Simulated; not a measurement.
# Te_O in ZnO (P6_3mc), charge +1, part 2 of 2

How does the lattice of ZnO (P6_3mc) respond to Te_O at charge +1, and which states lie at the filling edge? The model is a cell of 72 host atoms with 1 O taken out and 1 Te put in.

Plane-wave PAW DFT, r2SCAN; relaxation and single points of a defect supercell at fixed charge in a uniform background.

So far: Starting point; Relaxation, r2SCAN.

**3. Single point**

Level of this step: plane-wave PAW DFT, r2SCAN; single point of a charged defect supercell on the structure relaxed with r2SCAN; PAW set soft_1.

Defect states can disperse in a cell of this size, so the energy is taken again at a 2×2×2 shifted mesh, on the relaxed structure. This run also reports how far each state near the gap is spread, and the spin density at the nuclei.

The sampling is now a 2×2×2 shifted mesh.

Contents of qp1_M1.point/input.yaml:

```yaml
crystal:
  checkpoint: "../qp1_M1.relax.run"
  host: checkpoint
total_charge: 1
basis:
  ecutwfc: 500
  xc_grid: 2
hamiltonian:
  xc: r2scan
  pseudopotentials: { kind: paw, paw: { folder: soft_1 } }
kpoints:
  mp_grid: { grid: [2, 2, 2], shift: [0.5, 0.5, 0.5] }
magnetization:
  spin_polarized: true
  initial_magnetization: 1
  spin_locking: { lock_magnetization: hard }
scf:
  occupations: { method: fermi_dirac, width: 0.01 }
  max_iter: 80
output:
  forces: true
  eigenvalues: true
  charged_corrections:
    epsilon: [5.3, 5.3, 5.34]
    static_epsilon: [10.07, 10.07, 10.93]
    defect_position: [0.555556, 0.444444, 0.439946]
  eigenstates: { localisation: true }
  populations: true
  efg: {}
checkpoint:
  read: "../qp1_M1.relax.run"
  write: "../qp1_M1.point.run"
  compress: false
  write_wavefunctions: false
  write_every: 100000
```

On the command line:

```
dft run input.yaml --threads 4 --pin off --max-ram 15073MiB --backend cpu --events-out ev --progress --plain --runs-dir out
```

Numbers of over 12 decimals in the logs are rounded to 6 here.

The log of the run:

```text
[...]
crystal.checkpoint: the structure is that of <dir>, a `relax` run, at its step 11: its result, under r2scan at a charge of 1 e; 72 atoms read, 0 with a starting moment; crystal.structure_sha256 for this input is
Te: output.efg is read without spin–orbit coupling, which moves field gradients at and beside such atoms by some per cent and up to a factor of two; PAW files take it under magnetization.noncollinear and magnetization.spin_orbit
[...]
Crystal: 72 atoms, lattice volume = 850.248 Å³
Basis set: ecut = 500 eV, 21561 PW (Γ), exchange–correlation on 144×144×160 points (8 copies of the dense FFT grid, shifted against one another)
Bands: 401, of which v1, the nominal top of the filled ones, is band 329 counted from 1 (328 counted from 0)
Symmetry: 1 space group operations
[...]
k-points: 4 of 8 (time reversal used)
[...]
Stability of the state it starts from, as read at its close in the collinear treatment: not read, because the mixer in use, unlike msr1, does not test its closes by its own steps (another_mixer); its run was given moments
Starting moments: Σ|m| = 1 μB on 72 of 72 sites; this step starts from the density that it was given
[...]
SCF iter  36: F=-146649.189125 eV  HF=-146649.189125 eV  |F-HF|=5.33e-9  |Δ(HF+E_count)|=   1.87e-8  Δρ=4.84e-7 (↑4.54e-7 ↓4.84e-7)  dr2=5.44e-9  dr2_τ=3.95e-11  dr2_m=3.14e-10  M=1.000 μB ∫|m|=1.158 μB  ethr=6.00e-12  ⟨swp⟩=4.1  Hψ=10934  notcnv=0
SCF 1 converged in 36 iterations: F = -146649.189125 eV  dr2 = 5.44e-9
[...]
at 4 of the mixer's solves, the last at iteration 18, it left a direction of its history that read negative out of its fit and stepped the other way along it
this state was not tested for a lower state beside it, because the mixer in use, unlike msr1, does not test its closes by its own steps (another_mixer; see scf.mixing.algorithm and scf.lower_state_search)
SCF converged after 36 iterations
Magnetization: 1.0000 μB (329.0000 up, 328.0000 down)
Absolute magnetization: 1.1574 μB (∫|ρ↑−ρ↓|, with the PAW one-centre terms)
[...]
Per-site moments (μB) at R_I (Å): [(0.000545052, 0.809793), (0.000265342, 0.808863), (0.00589844, 0.794845), [... 69 left out ...]
Free energy (F): -146649.189125 eV
[...]
Internal energy: -146649.187753 eV  (E = F + TS)
E sigma→0 (E₀):  -146649.188439 eV
Entropy (-TS):   -0.001372 eV (-0.019 meV/atom)
Fermi energy:    7.715318 (↑ 8.505736, ↓ 7.715318) eV
[...]
--- Forces (eV/Å), atoms counted from 1 ---
  atom   1  Zn    -0.02669064    -0.00164875    -0.00153011
  atom   2  Zn     0.00566283    -0.00102783     0.00695655
  [... 8 atoms left out ...]
  atom  11  O     -0.05680794     0.01295079    -0.01119160
  [... 15 atoms left out ...]
  atom  27  O     -0.03581185     0.02603806    -0.00641798
  [... 2 atoms left out ...]
  atom  30  Zn    -0.00480106    -0.05181487     0.03011529
  [... 2 atoms left out ...]
  atom  33  Zn     0.00548838     0.01988519    -0.00523483
  [... 1 atom left out ...]
  atom  35  Te     0.00364563     0.02379850    -0.00569828
  [... 1 atom left out ...]
  atom  37  Zn     0.00300088     0.01653219     0.01691412
  atom  38  Zn    -0.00212959    -0.05060949    -0.01192318
  [... 4 atoms left out ...]
  atom  43  O      0.01459119    -0.02348393    -0.01284308
  [... 15 atoms left out ...]
  atom  59  O      0.05090235    -0.00503544     0.00496477
  [... 2 atoms left out ...]
  atom  62  Zn     0.01167237    -0.04652019    -0.01666430
  [... 10 atoms left out ...]
  max |Σ_I F_I| component: 9.29e-3 eV/Å
--- PAW observables at the nuclei: V_zz in 10²¹ V/m², potentials from the cell's mean, atoms counted from 1 ---
  [... 20 lines on atoms farther from the defect left out ...]
  atom  11  O  V_zz =    +2.194002   η = 0.3176   by run symmetry: allowed
            electrostatic potential = -624.136705 V   contact ρ = 2155.863323 e/Å³   contact ρ_s (e/Å³): all electrons +0.198696, valence +0.326923
  [... 30 lines on atoms farther from the defect left out ...]
  atom  27  O  V_zz =    +1.605367   η = 0.4772   by run symmetry: allowed
[...]
atom  30  Zn V_zz =    +7.319587   η = 0.3967   by run symmetry: allowed
[...]
atom  33  Zn V_zz =    +7.218715   η = 0.0243   by run symmetry: allowed
[...]
atom  35  Te V_zz =   +60.216903   η = 0.0775   by run symmetry: allowed
[...]
atom  37  Zn V_zz =    +2.392783   η = 0.3949   by run symmetry: allowed
[...]
atom  38  Zn V_zz =   +12.992610   η = 0.1267   by run symmetry: allowed
[...]
atom  43  O  V_zz =    +2.007191   η = 0.6438   by run symmetry: allowed
[...]
atom  59  O  V_zz =    +1.821630   η = 0.0139   by run symmetry: allowed
[...]
atom  62  Zn V_zz =    +6.614852   η = 0.3989   by run symmetry: allowed
[...]
F Makov-Payne    = n/a  (the rows are of the electrons' constant alone; dft place-levels tells what screens the charge)
[...]
--- Band table (eV; the first three rows and the last of 8) ---
[...]
[... further k-points left out ...]
--- Löwdin populations: 72 sites ---
  site symbol       q [e]    m [muB]
     0     Zn     10.5097    -0.0000
     1     Zn     10.5110     0.0001
  [... 8 atoms left out ...]
    10      O      7.2762     0.0741
  [... 15 atoms left out ...]
    26      O      7.2837     0.0657
  [... 2 atoms left out ...]
    29     Zn     10.5695     0.0052
  [... 2 atoms left out ...]
    32     Zn     10.5543    -0.0005
  [... 1 atom left out ...]
    34     Te     16.6575     0.5545
  [... 1 atom left out ...]
    36     Zn     10.5188    -0.0004
    37     Zn     10.5535     0.0145
  [... 4 atoms left out ...]
    42      O      7.2718     0.0853
  [... 15 atoms left out ...]
    58      O      7.2897     0.0517
  [... 2 atoms left out ...]
    61     Zn     10.5715     0.0023
  [... 10 atoms left out ...]
  spilling = 0.009053 (of n_electrons = 657.000000)
```

Run time: 24 min. Hardware: 4 threads of Arm Neoverse V1, shared host; peak memory 8.4 GiB.

In the SCF lines HF is the Harris–Foulkes energy and dr2 the Hartree energy of the density residual, in eV; the loop may stop once dr2 is under the threshold and the program's other checks hold. Hψ counts applications of the Hamiltonian.

Under r2SCAN at a 2×2×2 shifted mesh the largest force component on this structure is 0.06 eV/Å.

States next to the filling edge at the first k-point, on the run's own zero (eigenstates.tsv). The participation number counts the atoms that a state is spread over, of 72; bands count from 0.

| spin | band | energy (eV) | occupation | participation | largest share on | share |
| --- | --- | --- | --- | --- | --- | --- |
| down | 322 | 6.901 | 1.00 | 48.3 | O44 | 0.03 |
| down | 323 | 6.920 | 1.00 | 49.5 | O39 | 0.04 |
| down | 324 | 7.040 | 1.00 | 53.6 | O20 | 0.04 |
| down | 325 | 7.124 | 1.00 | 48.7 | O52 | 0.04 |
| down | 326 | 7.344 | 1.00 | 8.6 | Te35 | 0.31 |
| down | 327 | 7.484 | 1.00 | 8.3 | Te35 | 0.30 |
| down | 328 | 7.800 | 0.00 | 6.2 | Te35 | 0.36 |
| down | 329 | 10.045 | 0.00 | 69.9 | O48 | 0.02 |
| down | 330 | 10.855 | 0.00 | 58.9 | O48 | 0.03 |
| down | 331 | 10.973 | 0.00 | 56.7 | Zn37 | 0.04 |
| down | 332 | 11.214 | 0.00 | 67.1 | O23 | 0.02 |
| up | 323 | 6.907 | 1.00 | 49.4 | O39 | 0.05 |
| up | 324 | 7.020 | 1.00 | 53.5 | Te35 | 0.04 |
| up | 325 | 7.068 | 1.00 | 40.4 | Te35 | 0.09 |
| up | 326 | 7.177 | 1.00 | 24.2 | Te35 | 0.16 |
| up | 327 | 7.268 | 1.00 | 11.4 | Te35 | 0.26 |
| up | 328 | 7.384 | 1.00 | 9.0 | Te35 | 0.29 |
| up | 329 | 10.032 | 0.00 | 69.9 | O48 | 0.02 |
| up | 330 | 10.829 | 0.00 | 58.6 | O48 | 0.03 |
| up | 331 | 10.959 | 0.00 | 56.6 | Zn37 | 0.04 |
| up | 332 | 11.204 | 0.00 | 67.2 | O23 | 0.02 |
| up | 333 | 11.733 | 0.00 | 58.2 | O52 | 0.03 |

Under r2SCAN at the first k-point of a 2×2×2 shifted mesh, the highest filled state is spin down, spread over 8 of 72 atoms, and the lowest empty one, 0.32 eV above it, is spin down, spread over 6 of 72 atoms.

Valence electrons by atom (Löwdin), nearest atoms first, with the excess over far atoms of the same element, which can also hold differences between inequivalent host sites (the log counts sites from 0):

| atom | distance from the centre (Å) | electrons | excess |
| --- | --- | --- | --- |
| Te35 | 0.18 | 16.658 | - |
| Zn62 | 2.38 | 10.571 | 0.058 |
| Zn30 | 2.39 | 10.570 | 0.056 |
| Zn38 | 2.53 | 10.553 | 0.040 |
| Zn33 | 2.71 | 10.554 | 0.041 |
| Zn37 | 3.23 | 10.519 | 0.006 |
| O59 | 3.24 | 7.290 | -0.023 |
| O27 | 3.24 | 7.284 | -0.029 |

The largest moments in the atoms' spheres: Te35 0.21, O43 0.08, O11 0.07, O27 0.06, O59 0.05, Zn38 0.04 μB.

Contact couplings A = (2/3) μ0 ge μB gN μN ρs / (2S h), for each element's most abundant magnetic isotope:

| atom | isotope | distance from the centre (Å) | contact spin density (e/Å³) | A (MHz) |
| --- | --- | --- | --- | --- |
| Te35 | 125Te | 0.18 | -0.144 | 30.3 |
| Zn38 | 67Zn | 2.53 | -0.695 | -28.9 |
| O43 | 17O | 3.28 | 0.247 | -22.1 |
| O27 | 17O | 3.24 | 0.214 | -19.2 |
| O11 | 17O | 3.28 | 0.199 | -17.8 |
| O59 | 17O | 3.24 | 0.162 | -14.6 |
| Zn30 | 67Zn | 2.39 | -0.337 | -14.0 |
| Zn62 | 67Zn | 2.38 | -0.303 | -12.6 |
| Zn33 | 67Zn | 2.71 | -0.209 | -8.7 |
| O40 | 17O | 3.36 | 0.0634 | -5.7 |

From the caveats of place-levels on the r2SCAN run of this state at a 2×2×2 shifted mesh, each cut to its opening words:

- charge +1 (1 μB): the far atoms show a dipole or second moment of the defect's charge, for which the correction takes or leaves out 0.06 eV: further moments aren't read, and the [...]
- charge +1 (1 μB): its displacements don't fall off away from the defect: farther atoms stand 0.05 Å off the host's places
- charge +1 (1 μB): flagged: stability check not made

**4. Outcome**

```
charge                                                                 : +1
total moment                                                           : 1.00 μB, locked in the input
energy gained in the first finished relaxation of this state as set up : 10.27 eV, from the randomly displaced start
largest displacement from the ideal sites                              : 0.73 Å
neighbours of Te35                                                     : Zn 2.48, Zn 2.48, Zn 2.53, Zn 2.54, O 3.23, O 3.23, O 3.23, O 3.28, O 3.28 Å
correction by place-levels, image charge and alignment (r2SCAN)        : 0.56 eV
move of Te35 off its site                                              : 0.18 Å
highest filled state at the first k-point                              : spin down, spread over 8 of 72 atoms
lowest empty state at the first k-point                                : 0.32 eV above it, spin down, spread over 6 of 72 atoms
largest moment in an atom's sphere                                     : 0.21 μB on Te35
largest contact hyperfine coupling                                     : 30 MHz (125Te, Te35)
```

What this shows: At charge +1 the cell relaxes by 10.27 eV from its start (a figure that depends in part on that start) in its first finished relaxation; after the last one (r2SCAN) atoms stand up to 0.73 Å from the ideal sites; at the first k-point the highest filled state is spread over 8 of 72 atoms and the lowest empty one lies 0.32 eV above it. place-levels (r2SCAN) holds charge +1 at 1 μB, and puts (+1/0) at 0.24 eV above the valence top, with a gap of 1.23 eV. The energy fell by 10.272 eV from the randomly displaced start; against the sites as typed, Zn33 ends farthest off, by 0.73 Å, once the mean shift is taken out. Against a neutral run at the same places, place-levels reads the difference in charge as narrow (1.06 Å where it is widest against the cell, wide from 1.46 Å); the carrier so read can be that of either run. Keep in mind: r2SCAN makes the gap too small and tends to spread out bound carriers; spin–orbit coupling, which can matter with heavy atoms, is left out.

[Logs are printed without paths, hosts, clocks, repeated set-up lines and the standing remarks that a program may print on its own settings, such as how far it seeks lower states.]

[Hosts, paths, dates, database ids (printed as entryN), source tags and the programs' standing remarks are cut or masked in the printed files.]

[A defect's name tells the site on which it was built; relaxed atoms can leave that site.]

[For some hosts the program warned that the k-mesh of the response run may be too coarse for force constants and the static dielectric constant; such warnings are not shown here.]
